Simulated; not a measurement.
## Cost against accuracy in the optics of Te2Rh (model structure)

How far do the settings move the optical read-outs of Te2Rh (model structure)? The cell was made here by substitution or stacking, whether or not such a phase is known.

Method: DFT, PBE, plane-wave PAW, default files, scalar-relativistic, independent-particle optical response without local fields.

## Step 1: Set-up

The cell holds 3 atoms: 2 Te and 1 Rh. Its edges and angles: a = 3.892 Å, b = 3.892 Å, c = 29.288 Å, α = 90.0°, β = 90.0°, γ = 120.0°. All Co replaced by Rh in a single layer of CoTe2. Vacuum lies along c. The height across the vacuum is the one that the program set for its solve, not the one typed.

## Step 2: Relaxation

Spectra hang on bond lengths, so the cell is first brought to its minimum.

This step: DFT, PBE, plane-wave PAW, default files, scalar-relativistic, relaxation.

Contents of input.yaml:

```yaml
crystal:
  lattice:
    - [3.89195363, 0.0, 0.0]
    - [-1.94597681, 3.37053071, 0.0]
    - [0.0, 0.0, 18.64931813]
  atoms:
    - { symbol: Te, position: [0.0, 0.0, 0.57357424] }
    - { symbol: Te, position: [0.66666667, 0.33333333, 0.42642576] }
    - { symbol: Rh, position: [0.33333333, 0.66666667, 0.5] }
  periodic: [true, true, false]
kpoints:
  mp_grid: { grid: [8, 8, 1] }
scf:
  occupations: { method: fermi_dirac, width: 0.05 }
hamiltonian:
  xc: pbe
  pseudopotentials: { kind: paw }
output:
  forces: true
  stress: true
relax:
  f_tol: 0.02
  max_steps: 50
  cell: {}
```

The run is started by

```bash
> dft run input.yaml --threads 4 --pin off --max-ram 8192MiB --backend cpu --events-out ev --progress --plain --runs-dir out
```

Numbers of over 12 decimals in the logs are rounded to 6 here.

Log:

```text
[...]
F+E_penalty+E_count = -20363.65244163 eV   max|allowed force component| = 7.265e-4 eV/Å   (the final SCF, on the basis selected at the relaxed cell)
  cell:  # Å, volume = 365.4667 Å³
    - [3.795862, -2.8154784189247437e-9, 0]
    - [-1.897931, 3.287313, 0]
    - [0, 0, 29.288438]
  atoms:
    - { symbol: Te, position: [-1.3730629071596547e-18, -1.3730629071596567e-18, 0.370152] }
    - { symbol: Te, position: [0.666667, 0.333333, 0.266595] }
    - { symbol: Rh, position: [0.333333, 0.666667, 0.318373] }
[key lines of the parts left out:]
SCF converged after 6 iterations
Free energy (F): -20363.652442 eV
Fermi energy:    -5.007827 eV
P = ½ c Tr σ = -0.0062 N/m
```

Wall time 9.9 s (4 threads of Intel Xeon Platinum 8488C (Sapphire Rapids), shared host); peak memory 0.79 GiB.

With the open boundary the program solves in a cell lengthened to 29.3 Å along the normal; volumes below are of that cell.

The steps of the relaxation:

```csv
step,energy less that of the first step (eV),largest force component (eV/Å),volume (Å³)
1,0.0000,0.5267,384.20
2,0.0041,0.6185,384.15
3,-0.0493,0.0894,381.86
4,-0.0557,0.3596,368.22
5,-0.0710,0.0255,366.70
6,-0.0712,0.0000,366.23
7,-0.0713,0.0006,365.47
8*,-0.0702,0.0007,365.47
```

Relaxation steps marked * repeat the geometry before them on a plane-wave basis chosen anew for their cell, so energy and pressure can jump there. Relaxation step 2 was tried and not accepted.

The run keeps the 12 symmetry operations that it works with, so distortions that break them were not tested.

```csv
cell as run,before,after,change
a (Å),3.892,3.796,-2.5 %
b (Å),3.892,3.796,-2.5 %
```

The atoms that moved most (Å, along periodic axes as changes of fractional coordinates times the final cell, across vacuum about the mean position):

```csv
atom,dx,dy,dz,length
Te1,0.000,0.000,0.144,0.144
Te2,0.000,0.000,-0.144,0.144
```

Final coordinates:

```xyz
3
Lattice="3.7959 0.0000 0.0000 -1.8979 3.2873 0.0000 0.0000 0.0000 29.2884" Properties=species:S:1:pos:R:3
Te    0.0000    0.0000   10.8412
Te    1.8979    1.0958    7.8081
Rh    0.0000    2.1915    9.3247
```

The relaxation ends with a largest force component of 7.3e-4 eV/Å.

## Step 3: Spectrum

The spectrum is a sum over vertical transitions between filled and empty bands at the fixed density, so many empty bands are needed.

This step: DFT, PBE, plane-wave PAW, default files, scalar-relativistic, independent-particle optical response without local fields.

Contents of input.yaml:

```yaml
crystal:
  lattice:
    - [3.7958624413, -2.8e-09, 0.0]
    - [-1.8979312182, 3.2873133048, 0.0]
    - [0.0, 0.0, 18.03]
  atoms:
    - { symbol: Te, position: [0.0, 0.0, 0.5841103743] }
    - { symbol: Te, position: [0.6666666667, 0.3333333333, 0.4158896257] }
    - { symbol: Rh, position: [0.3333333333, 0.6666666667, 0.5] }
kpoints:
  mp_grid: { grid: [11, 11, 1] }
scf:
  occupations: { method: fermi_dirac, width: 0.05 }
hamiltonian:
  xc: pbe
  pseudopotentials: { kind: paw }
output:
  optics:
    e_range: [0, 20]
    de: 0.05
    sigma: 0.15
    drude_damping: 0.1
    nscf_kmesh: { grid: [21, 21, 1] }
    bands: { spectra_wanted_up_to: 20 }
```

Log:

```text
[...]
Crystal: 3 atoms, lattice volume = 224.982 Å³
Basis set: ecut = 420 eV, 4417 PW (Γ)
Bands: 30, of which v1, the nominal top of the filled ones, is band 25 counted from 1 (24 counted from 0)
[...]
k-points: 16 of 121
[...]
SCF 1 converged in 9 iterations: F = -20363.654964 eV  dr2 = 6.63e-12
[...]
SCF converged after 9 iterations
Free energy (F): -20363.654964 eV
[...]
Fermi energy:    0.664846 eV
[...]
(head of the table of spectra)
# intraband_term = drude
# n_periodic_directions = 2
# eps1_interband_at_0(xx yy zz xy xz yz) = 18.177369 18.177369 4.335830 -0.000000 -0.000000 0.000000
# eps1_interband_at_0_completed(xx yy zz) = 18.208839 18.208839 4.367374
# k_sum = mesh_cells
# eps2_relative_error = 0.0014
# drude_weight_relative_error = 0.0023
# eps1_interband_at_0_relative_error = 0.0168
# f_sum_interband_n_eff(xx yy zz) = 32.131118 32.131118 32.686096
# f_sum_interband_n_eff_momentum_only(xx yy zz) = 17.703830 17.703830 17.925403
# fermi_ev = 0.663714
# fermi_mp_grid = 21 21 1
# fermi_mp_shift = 0 0 0
# occupation_method = fermi_dirac
# smearing_width_ev = 5e-2
# drude_damping_ev = 1e-1
# drude_plasma_energy_squared_ev2(xx yy zz xy xz yz) = 3.581847 3.581847 0.000000 -0.000000 0.000000 0.000000
# drude_plasma_energy_ev(xx yy zz) = 1.892577 1.892577 0.000000
# f_sum_intraband_n_eff(xx yy zz) = 0.584440 0.584440 0.000000
# f_sum_n_eff(xx yy zz) = 32.715558 32.715558 32.686096 of n_electrons = 49.000000
```

The job ended after 33 s (4 threads; peak memory 1.9 GiB).

This step gave:

| Quantity | Value |
| --- | --- |
| strongest absorbance peak | 1.942 eV |
| peak absorbance | 19.59 % |
| bands summed | 108 |
| spectra valid up to | 28.32 eV |
| program's estimate of the k-sum error in Im epsilon | 0.14 % |
| electrons in the f-sum | 32.72 |

The absorbance of the free sheet, E ∥ x or y has structure finer than the step of the table below, so its rows give means over 1 eV, whole bins alone (the curve runs from 0.3 to 20 eV). Peaks (eV: height): 0.4: 6.59, 1.9: 19.6, 2.6: 15.1, 4.1: 9.62, 5.3: 12.9, 9.3: 12.6.

Table of absorbance of the free sheet, E ∥ x or y by photon energy; means over each step:

```csv
photon energy (eV),"absorbance of the free sheet, E ∥ x or y (%)"
1,4.90
2,14.5
3,12.4
4,7.51
5,8.05
6,10.2
7,6.36
8,8.73
9,10.3
10,10.5
11,8.89
12,7.38
13,6.22
14,5.09
15,4.26
16,3.58
17,2.89
18,2.94
19,2.86
```

## Step 4: Open boundary along the normal

A sheet's results per area should not hang on the cell's height; this step tests that.

input.yaml: that of step 3 with these lines changed.

```diff
@@ -9,2 +9,3 @@
     - { symbol: Rh, position: [0.3333333333, 0.6666666667, 0.5] }
+  periodic: [true, true, false]
 kpoints:
```

Log:

```text
[...]
Crystal: 3 atoms, lattice volume = 372.674 Å³
Basis set: ecut = 420 eV, 7299 PW (Γ)
Bands: 30, of which v1, the nominal top of the filled ones, is band 25 counted from 1 (24 counted from 0)
[...]
k-points: 16 of 121
[...]
SCF 1 converged in 10 iterations: F = -20363.654995 eV  dr2 = 5.46e-13
[...]
SCF converged after 10 iterations
Free energy (F): -20363.654995 eV
[...]
Fermi energy:    -4.978295 eV
[...]
(head of the table of spectra)
# intraband_term = drude
# n_periodic_directions = 2
[...]
# eps1_interband_at_0_completed(xx yy zz) = 11.388678 11.388678 3.032763
# k_sum = mesh_cells
# eps2_relative_error = 0.0013
# drude_weight_relative_error = 0.0022
# eps1_interband_at_0_relative_error = 0.0168
# f_sum_interband_n_eff(xx yy zz) = 33.823649 33.823649 34.378953
# f_sum_interband_n_eff_momentum_only(xx yy zz) = 18.050783 18.050783 18.274209
# fermi_ev = -4.979431
# fermi_mp_grid = 21 21 1
# fermi_mp_shift = 0 0 0
# occupation_method = fermi_dirac
# smearing_width_ev = 5e-2
# drude_damping_ev = 1e-1
[...]
# drude_plasma_energy_ev(xx yy zz) = 1.470442 1.470442 0.000000
# f_sum_intraband_n_eff(xx yy zz) = 0.584400 0.584400 0.000000
# f_sum_n_eff(xx yy zz) = 34.408049 34.408049 34.378953 of n_electrons = 49.000000
```

Run time: 76 s. Hardware: 4 threads; peak memory 2.5 GiB; 4.6 min of CPU time.

This step gave:

| Quantity | Value |
| --- | --- |
| strongest absorbance peak | 1.941 eV |
| bands summed | 145 |
| spectra valid up to | 29.43 eV |
| program's estimate of the k-sum error in Im epsilon | 0.13 % |
| electrons in the f-sum | 34.41 |

The absorbance of the free sheet has structure finer than the step of the table below, so its rows give means over 0.5 eV, whole bins alone (the curve runs from 0.3 to 20 eV). Peaks (eV: height): base run 0.40: 6.59, 1.95: 19.6, 2.60: 15.1, 4.10: 9.62, 5.35: 12.9, 9.30: 12.6; open boundary along the normal 0.40: 6.58, 1.95: 19.6, 2.60: 15.1, 4.10: 9.62, 5.35: 12.9, 9.30: 12.3.

The runs together. Table of absorbance of the free sheet by photon energy; means over each step:

```csv
photon energy (eV),base run (%),open boundary along the normal (%)
1.0,3.88,3.88
1.5,9.01,9.01
2.0,16.8,16.8
2.5,13.8,13.8
3.0,12.2,12.2
3.5,9.73,9.73
4.0,8.23,8.23
4.5,3.94,3.95
5.0,8.09,8.09
5.5,11.9,11.9
6.0,9.73,9.79
6.5,8.96,8.92
7.0,5.94,6.01
7.5,6.69,6.44
8.0,9.01,9.26
8.5,9.23,9.10
9.0,10.00,10.1
9.5,11.6,11.4
10.0,10.5,10.7
10.5,9.87,9.69
11.0,8.80,8.85
11.5,8.03,7.97
12.0,7.40,7.25
12.5,6.63,6.80
13.0,6.38,6.56
13.5,5.70,5.60
14.0,5.11,4.88
14.5,4.53,4.77
15.0,4.16,4.01
15.5,4.23,4.08
16.0,3.46,3.70
16.5,3.12,3.15
17.0,2.92,2.82
17.5,2.88,2.85
18.0,3.00,2.97
18.5,2.88,3.06
19.0,2.91,2.78
19.5,2.59,2.55
```

The strongest peak stays at 1.94 eV, at 2.3 times the base run's time.

## Step 5: Results

| Item | Value |
| --- | --- |
| strongest absorbance peak | 1.94 eV |
| peak absorbance | 19.6 % |

**Reading.** In the base run the highest peak of the absorbance, the carriers’ rise at the lowest energies apart, is 19.6 % of normally incident light, at 1.94 eV (E ∥ x, up to 20 eV). The carriers' damping of 0.1 eV is typed, not computed; it shapes the response at the lowest energies. Spin-orbit coupling is left out although heavy atoms are present. In the base run the cell is 18.0 Å high, and the in-plane polarisability is (ε − 1) times that height over 4π; a run in another cell uses its own height. The Fermi-Dirac width of 0.05 eV acts as an electron temperature of 580 K in the carriers' term.

[Logs are printed without paths, hosts, clocks, repeated set-up lines and the standing remarks that a program may print on its own settings, such as how far it seeks lower states.]

[Hosts, paths, dates, database ids (printed as entryN), source tags and the programs' standing remarks are cut or masked in the printed files.]
